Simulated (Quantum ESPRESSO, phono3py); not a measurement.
# Phonon transport in KI (Fm-3m) with pw.x and phono3py, part 2 of 11

Wanted: κ(T) of KI with its sensitivity to mesh, solver and scattering.

Measurements to reproduce:
- thermal conductivity 2.6 W/m/K near room temperature (given in “Combining the AFLOW GIBBS and Elastic Libraries to efficiently and robustly screen thermo-mechanical properties of solids”, 2017, arXiv:1611.05714)
- thermal conductivity 2.6 W/m/K near room temperature (given in “Predicting the lattice thermal conductivity of solids by solving the Boltzmann transport equation: AFLOW - AAPL an automated, accurate and efficient framework”, 2017, arXiv:1611.05481)

Quantum ESPRESSO 7.5 and phono3py 4.10.0; DFT PBE, scalar-relativistic, plane waves, GBRV ultrasoft pseudopotentials.

So far. Step 2 (A first coarse run): The start is under 0.12 GPa at this level and looks like an insulator or semiconductor on this mesh.

## (3) Finding the static equilibrium

Phonons are second derivatives about a minimum, so cell and atoms are relaxed first, inside the symmetry of the start.

relax.in reads:

```
 &control
    calculation='vc-relax',
    prefix='x',
    outdir='./tmp',
    pseudo_dir='./pseudo',
    tprnfor=.true.,
    tstress=.true.,
    forc_conv_thr=2.0d-05,
    etot_conv_thr=1.0d-07,
    nstep=40,
 /
 &system
    ibrav=0,
    nat=2,
    ntyp=2,
    ecutwfc=40.0,
    ecutrho=240.0,
    occupations='fixed',
    nbnd=10,
 /
 &electrons
    conv_thr=1.0d-11,
    mixing_beta=0.7,
    electron_maxstep=100,
 /
 &ions
 /
 &cell
    press_conv_thr=0.1,
 /
ATOMIC_SPECIES
 K      39.0983  K.upf
 I     126.9045  I.upf
CELL_PARAMETERS angstrom
     0.000000000    3.532775000    3.532775000
     3.532775000    0.000000000    3.532775000
     3.532775000    3.532775000    0.000000000
ATOMIC_POSITIONS crystal
 K      0.000000000   0.000000000   0.000000000
 I      0.500000000   0.500000000   0.500000000
K_POINTS automatic
 6 6 6 0 0 0
```

Command:

```bash
$ OMP_NUM_THREADS=1 mpirun -n 8 pw.x -nk 8 -in relax.in > relax.out
```

What it wrote:

```text
[banner, memory and clock lines left out]
Program PWSCF v.7.5

     Message from routine setup:
     using ibrav=0 with symmetry is DISCOURAGED, use correct ibrav instead

     G-vector sticks info

     bravais-lattice index     =            0
     lattice parameter (alat)  =       9.4413  a.u.
     unit-cell volume          =     595.0789 (a.u.)^3
     number of atoms/cell      =            2
     number of atomic types    =            2
     number of electrons       =        16.00
     number of Kohn-Sham states=           10
     kinetic-energy cutoff     =      40.0000  Ry
     charge density cutoff     =     240.0000  Ry
     scf convergence threshold =      1.0E-11
     mixing beta               =       0.7000
     number of iterations used =            8  plain     mixing
     energy convergence thresh.=      1.0E-07
     force convergence thresh. =      2.0E-05
     press convergence thresh. =      1.0E-01
     Exchange-correlation= SLA  PW   PBE  PBE
                           (   1   4   3   4   0   0   0)
     nstep                     =           40

     celldm(1)=   9.441258  celldm(2)=   0.000000  celldm(3)=   0.000000
     celldm(4)=   0.000000  celldm(5)=   0.000000  celldm(6)=   0.000000

     crystal axes: (cart. coord. in units of alat)
               a(1) = (   0.000000   0.707107   0.707107 )
               a(2) = (   0.707107   0.000000   0.707107 )
               a(3) = (   0.707107   0.707107   0.000000 )

     reciprocal axes: (cart. coord. in units 2 pi/alat)
               b(1) = ( -0.707107  0.707107  0.707107 )
               b(2) = (  0.707107 -0.707107  0.707107 )
               b(3) = (  0.707107  0.707107 -0.707107 )

     PseudoPot. # 1 for K  read from file:
     ./pseudo/K.upf
     Pseudo is Ultrasoft + core correction, Zval =  9.0
     Using radial grid of  841 points,  6 beta functions with:
                l(1) =   0
                l(2) =   0
                l(3) =   1
                l(4) =   1
                l(5) =   2
                l(6) =   2
     Q(r) pseudized with  6 coefficients,  rinner =    1.500   1.500   1.500
                                                       1.500   1.500

     PseudoPot. # 2 for I  read from file:
     ./pseudo/I.upf
     Pseudo is Ultrasoft + core correction, Zval =  7.0
     Using radial grid of  893 points,  6 beta functions with:
                l(1) =   0
                l(2) =   0
                l(3) =   1
                l(4) =   1
                l(5) =   2
                l(6) =   2
     Q(r) pseudized with  8 coefficients,  rinner =    1.500   1.500   1.500
                                                       1.500   1.500

     atomic species   valence    mass     pseudopotential
     K                 9.00    39.09830     K ( 1.00)
     I                 7.00   126.90450     I ( 1.00)

     48 Sym. Ops., with inversion, found

   Cartesian axes

     site n.     atom                  positions (alat units)
         1        K      tau(   1) = (   0.0000000   0.0000000   0.0000000  )
         2        I      tau(   2) = (   0.7071068   0.7071068   0.7071068  )

     number of k points=    16
                       cart. coord. in units 2pi/alat
        k(    1) = (   0.0000000   0.0000000   0.0000000), wk =   0.0092593
        k(    2) = (   0.1178511   0.1178511  -0.1178511), wk =   0.0740741
        k(    3) = (   0.2357023   0.2357023  -0.2357023), wk =   0.0740741
        k(    4) = (  -0.3535534  -0.3535534   0.3535534), wk =   0.0370370
        k(    5) = (   0.2357023   0.0000000  -0.0000000), wk =   0.0555556
        k(    6) = (   0.3535534   0.1178511  -0.1178511), wk =   0.2222222
        k(    7) = (  -0.2357023  -0.4714045   0.4714045), wk =   0.2222222
        k(    8) = (  -0.1178511  -0.3535534   0.3535534), wk =   0.2222222
        k(    9) = (   0.0000000  -0.2357023   0.2357023), wk =   0.1111111
        k(   10) = (   0.4714045   0.0000000  -0.0000000), wk =   0.0555556
        k(   11) = (  -0.1178511  -0.5892557   0.5892557), wk =   0.2222222
        k(   12) = (  -0.0000000  -0.4714045   0.4714045), wk =   0.1111111
        k(   13) = (  -0.7071068   0.0000000   0.0000000), wk =   0.0277778
        k(   14) = (  -0.2357023  -0.4714045   0.7071068), wk =   0.2222222
        k(   15) = (  -0.1178511  -0.3535534   0.5892557), wk =   0.2222222
        k(   16) = (  -0.7071068   0.2357023   0.0000000), wk =   0.1111111

     Dense  grid:    37461 G-vectors     FFT dimensions: (  48,  48,  48)

     Smooth grid:    20179 G-vectors     FFT dimensions: (  40,  40,  40)

     Check: negative core charge=   -0.000002

     Initial potential from superposition of free atoms

     starting charge      15.4965, renormalised to      16.0000
     Starting wfcs are   12 randomized atomic wfcs

     per-process dynamical memory:    42.6 Mb

     Self-consistent Calculation

     iteration #  1     ecut=    40.00 Ry     beta= 0.70
     Davidson diagonalization with overlap
     ethr =  1.00E-02,  avg # of iterations =  5.4

     Threshold (ethr) on eigenvalues was too large:
     Diagonalizing with lowered threshold

     Davidson diagonalization with overlap
     ethr =  5.75E-04,  avg # of iterations =  3.7

     total energy              =    -122.82919968 Ry
     estimated scf accuracy    <       0.08643966 Ry

     iteration #  2     ecut=    40.00 Ry     beta= 0.70
     Davidson diagonalization with overlap
     ethr =  5.40E-04,  avg # of iterations =  2.6

     total energy              =    -122.85642497 Ry
     estimated scf accuracy    <       0.00645486 Ry

     iteration #  3     ecut=    40.00 Ry     beta= 0.70
     Davidson diagonalization with overlap
     ethr =  4.03E-05,  avg # of iterations =  9.8

     total energy              =    -122.85907501 Ry
     estimated scf accuracy    <       0.00099527 Ry

     iteration #  4     ecut=    40.00 Ry     beta= 0.70
     Davidson diagonalization with overlap
     ethr =  6.22E-06,  avg # of iterations =  6.4

     total energy              =    -122.85949250 Ry
     estimated scf accuracy    <       0.00032849 Ry

     iteration #  5     ecut=    40.00 Ry     beta= 0.70
     Davidson diagonalization with overlap
     ethr =  2.05E-06,  avg # of iterations =  4.2

     total energy              =    -122.85950692 Ry
     estimated scf accuracy    <       0.00003533 Ry

     iteration #  6     ecut=    40.00 Ry     beta= 0.70
     Davidson diagonalization with overlap
     ethr =  2.21E-07,  avg # of iterations =  4.9

     total energy              =    -122.85952975 Ry
     estimated scf accuracy    <       0.00001710 Ry

     iteration #  7     ecut=    40.00 Ry     beta= 0.70
[...]
b(1) = ( -0.705177  0.705177  0.705177 )
               b(2) = (  0.705177 -0.705177  0.705177 )
               b(3) = (  0.705177  0.705177 -0.705177 )

     PseudoPot. # 1 for K  read from file:
     ./pseudo/K.upf
     Pseudo is Ultrasoft + core correction, Zval =  9.0
     Using radial grid of  841 points,  6 beta functions with:
                l(1) =   0
                l(2) =   0
                l(3) =   1
                l(4) =   1
                l(5) =   2
                l(6) =   2
     Q(r) pseudized with  6 coefficients,  rinner =    1.500   1.500   1.500
[...]
PseudoPot. # 2 for I  read from file:
     ./pseudo/I.upf
     Pseudo is Ultrasoft + core correction, Zval =  7.0
     Using radial grid of  893 points,  6 beta functions with:
                l(1) =   0
                l(2) =   0
                l(3) =   1
                l(4) =   1
                l(5) =   2
                l(6) =   2
     Q(r) pseudized with  8 coefficients,  rinner =    1.500   1.500   1.500
[...]
atomic species   valence    mass     pseudopotential
     K                 9.00    39.09830     K ( 1.00)
     I                 7.00   126.90450     I ( 1.00)

     48 Sym. Ops., with inversion, found

   Cartesian axes

     site n.     atom                  positions (alat units)
         1        K      tau(   1) = (  -0.0000000   0.0000000  -0.0000000  )
         2        I      tau(   2) = (   0.7090414   0.7090414   0.7090414  )

     number of k points=    16
                       cart. coord. in units 2pi/alat
[...]
k(    9) = (   0.0000000  -0.2350591   0.2350591), wk =   0.1111111
        k(   10) = (   0.4701183  -0.0000000   0.0000000), wk =   0.0555556
        k(   11) = (  -0.1175296  -0.5876478   0.5876478), wk =   0.2222222
        k(   12) = (  -0.0000000  -0.4701183   0.4701183), wk =   0.1111111
        k(   13) = (  -0.7051774   0.0000000  -0.0000000), wk =   0.0277778
        k(   14) = (  -0.2350591  -0.4701183   0.7051774), wk =   0.2222222
        k(   15) = (  -0.1175296  -0.3525887   0.5876478), wk =   0.2222222
        k(   16) = (  -0.7051774   0.2350591   0.0000000), wk =   0.1111111

     Dense  grid:    37509 G-vectors     FFT dimensions: (  48,  48,  48)

     Smooth grid:    20395 G-vectors     FFT dimensions: (  40,  40,  40)

     Check: negative core charge=   -0.000002

     Initial potential from superposition of free atoms

     starting charge      15.4965, renormalised to      16.0000
     Starting wfcs are   12 randomized atomic wfcs

     per-process dynamical memory:    45.3 Mb

     Self-consistent Calculation

[...]
c_bands:  1 eigenvalues not converged
     c_bands:  1 eigenvalues not converged
[...]
total energy              =    -122.85969712 Ry
[...]
iteration #  7     ecut=    40.00 Ry     beta= 0.70
     Davidson diagonalization with overlap
     ethr =  3.75E-08,  avg # of iterations =  2.9

     total energy              =    -122.85969913 Ry
     estimated scf accuracy    <       0.00000010 Ry

     iteration #  8     ecut=    40.00 Ry     beta= 0.70
     Davidson diagonalization with overlap
     ethr =  6.33E-10,  avg # of iterations =  9.7

     total energy              =    -122.85969938 Ry
     estimated scf accuracy    <       0.00000005 Ry

     iteration #  9     ecut=    40.00 Ry     beta= 0.70
     Davidson diagonalization with overlap
     ethr =  3.32E-10,  avg # of iterations =  3.2

     total energy              =    -122.85969940 Ry
     estimated scf accuracy    <          4.2E-10 Ry

     iteration # 10     ecut=    40.00 Ry     beta= 0.70
     Davidson diagonalization with overlap
     ethr =  2.60E-12,  avg # of iterations = 12.4

     total energy              =    -122.85969941 Ry
     estimated scf accuracy    <          2.6E-10 Ry

     iteration # 11     ecut=    40.00 Ry     beta= 0.70
     Davidson diagonalization with overlap
     ethr =  1.61E-12,  avg # of iterations =  2.0

     total energy              =    -122.85969941 Ry
     estimated scf accuracy    <          8.0E-13 Ry

     iteration # 12     ecut=    40.00 Ry     beta= 0.70
     Davidson diagonalization with overlap
     ethr =  1.00E-13,  avg # of iterations =  8.7

     total energy              =    -122.85969941 Ry
     estimated scf accuracy    <          2.8E-12 Ry

     iteration # 13     ecut=    40.00 Ry     beta= 0.70
     Davidson diagonalization with overlap
     ethr =  1.00E-13,  avg # of iterations =  1.9

     total energy              =    -122.85969941 Ry
     estimated scf accuracy    <          2.9E-13 Ry

     iteration # 14     ecut=    40.00 Ry     beta= 0.70
     Davidson diagonalization with overlap
     ethr =  1.00E-13,  avg # of iterations =  1.0

     End of self-consistent calculation

          k = 0.0000 0.0000 0.0000 (  2637 PWs)   bands (ev):

[...]
k = 0.1175 0.1175-0.1175 (  2583 PWs)   bands (ev):

[...]
k = 0.2351 0.2351-0.2351 (  2551 PWs)   bands (ev):

[...]
k =-0.3526-0.3526 0.3526 (  2536 PWs)   bands (ev):

[...]
k = 0.2351-0.0000 0.0000 (  2593 PWs)   bands (ev):

[...]
k = 0.3526 0.1175-0.1175 (  2555 PWs)   bands (ev):

[...]
k =-0.2351-0.4701 0.4701 (  2554 PWs)   bands (ev):

[...]
k =-0.1175-0.3526 0.3526 (  2562 PWs)   bands (ev):

[...]
k = 0.0000-0.2351 0.2351 (  2577 PWs)   bands (ev):

   -27.2209 -10.7734 -10.7104 -10.7009  -9.0448   0.5343   1.0596   1.1001
     6.5835   7.5643

          k = 0.4701-0.0000 0.0000 (  2562 PWs)   bands (ev):

   -27.2201 -10.7574 -10.7140 -10.7140  -9.0429   0.3712   1.0142   1.0142
     6.5224   6.9777

          k =-0.1175-0.5876 0.5876 (  2562 PWs)   bands (ev):

   -27.2196 -10.7593 -10.7252 -10.7147  -9.0177   0.3484   0.7888   0.9466
     6.6467   7.5058

          k =-0.0000-0.4701 0.4701 (  2556 PWs)   bands (ev):

   -27.2196 -10.7794 -10.7317 -10.7093  -8.9769   0.3999   0.5585   0.9287
     7.2865   8.2770

          k =-0.7052 0.0000-0.0000 (  2538 PWs)   bands (ev):

   -27.2194 -10.7440 -10.7181 -10.7181  -9.0510   0.3171   0.9390   0.9390
     6.2540   7.0492

          k =-0.2351-0.4701 0.7052 (  2567 PWs)   bands (ev):

   -27.2199 -10.7818 -10.7201 -10.7099  -8.9937   0.3246   0.8394   0.9306
     7.1937   7.5472

          k =-0.1175-0.3526 0.5876 (  2556 PWs)   bands (ev):

   -27.2196 -10.7812 -10.7244 -10.7148  -8.9769   0.3485   0.6720   0.8643
     7.5626   7.9047

          k =-0.7052 0.2351 0.0000 (  2568 PWs)   bands (ev):

   -27.2194 -10.7416 -10.7379 -10.7249  -9.0091   0.4422   0.7468   0.7657
     6.9779   7.6720

     highest occupied, lowest unoccupied level (ev):     1.3005    5.2445

!    total energy              =    -122.85969941 Ry
     estimated scf accuracy    <          1.7E-14 Ry

     The total energy is the sum of the following terms:
     one-electron contribution =     -29.92719489 Ry
     hartree contribution      =      19.36899329 Ry
     xc contribution           =     -57.52768454 Ry
     ewald contribution        =     -54.77381327 Ry

     convergence has been achieved in  14 iterations

     Forces acting on atoms (cartesian axes, Ry/au):

     atom    1 type  1   force =    -0.00000000   -0.00000000    0.00000000
     atom    2 type  2   force =     0.00000000    0.00000000   -0.00000000

     Total force =     0.000000     Total SCF correction =     0.000000

     Computing stress (Cartesian axis) and pressure

          total   stress  (Ry/bohr**3)                   (kbar)     P=        0.19
   0.00000129  -0.00000000  -0.00000000            0.19       -0.00       -0.00
  -0.00000000   0.00000129  -0.00000000           -0.00        0.19       -0.00
  -0.00000000  -0.00000000   0.00000129           -0.00       -0.00        0.19

     XML data file, charge density, pseudopotentials, collected wavefunctions
```

It took 24 s on 8 MPI ranks of Arm Neoverse V1, shared host.

The steps of the relaxation:

| step | energy less that of the first step (eV) | largest force (eV/Å) | volume (Å³) |
| --- | --- | --- | --- |
| 1 | 0.0000 | 0.0000 | 88.18 |
| 2 | 0.0000 | 0.0000 | 88.24 |
| 3 | -0.0001 | 0.0000 | 88.30 |
| 4 | -0.0001 | 0.0000 | 88.39 |
| 5 | -0.0002 | 0.0000 | 88.53 |
| 6 | -0.0003 | 0.0000 | 88.74 |
| 7 | -0.0003 | 0.0000 | 88.91 |
| 8 | -0.0003 | 0.0000 | 88.91 |
| 9 | -0.0023 | 0.0000 | 88.91 |

| conventional cell, symmetrised | before | after | change |
| --- | --- | --- | --- |
| a (Å) | 7.066 | 7.085 | +0.3 % |
| b (Å) | 7.066 | 7.085 | +0.3 % |
| c (Å) | 7.066 | 7.085 | +0.3 % |
| volume (Å³/atom) | 44.09 | 44.45 | +0.8 % |

The relaxed structure:

```xyz
2
Lattice="0.0000 3.5424 3.5424 3.5424 0.0000 3.5424 3.5424 3.5424 0.0000" Properties=species:S:1:pos:R:3 pbc="T T T"
K     0.0000    0.0000    0.0000
I     3.5424    3.5424    3.5424
```

Numbers from this step:

| Property | Result |
| --- | --- |
| volume per atom | 44.45 Å³ |
| pressure | 0.019 GPa |
| gap on the k-mesh | 3.944 eV |

After the last step pw.x solved the final cell once more on a basis chosen for it, which moves the energy without moving the atoms.

(Continued in part 3 of 11.)

[Logs are printed without paths, hosts, clocks, repeated set-up lines and the standing remarks that a program may print on its own settings, such as how far it seeks lower states.]

[Hosts, paths, dates, database ids (printed as entryN), source tags and the programs' standing remarks are cut or masked in the printed files.]

[A step with changed settings may run another functional than the one named; its input shows which.]

[Of the runs on displaced cells, only some may be shown.]
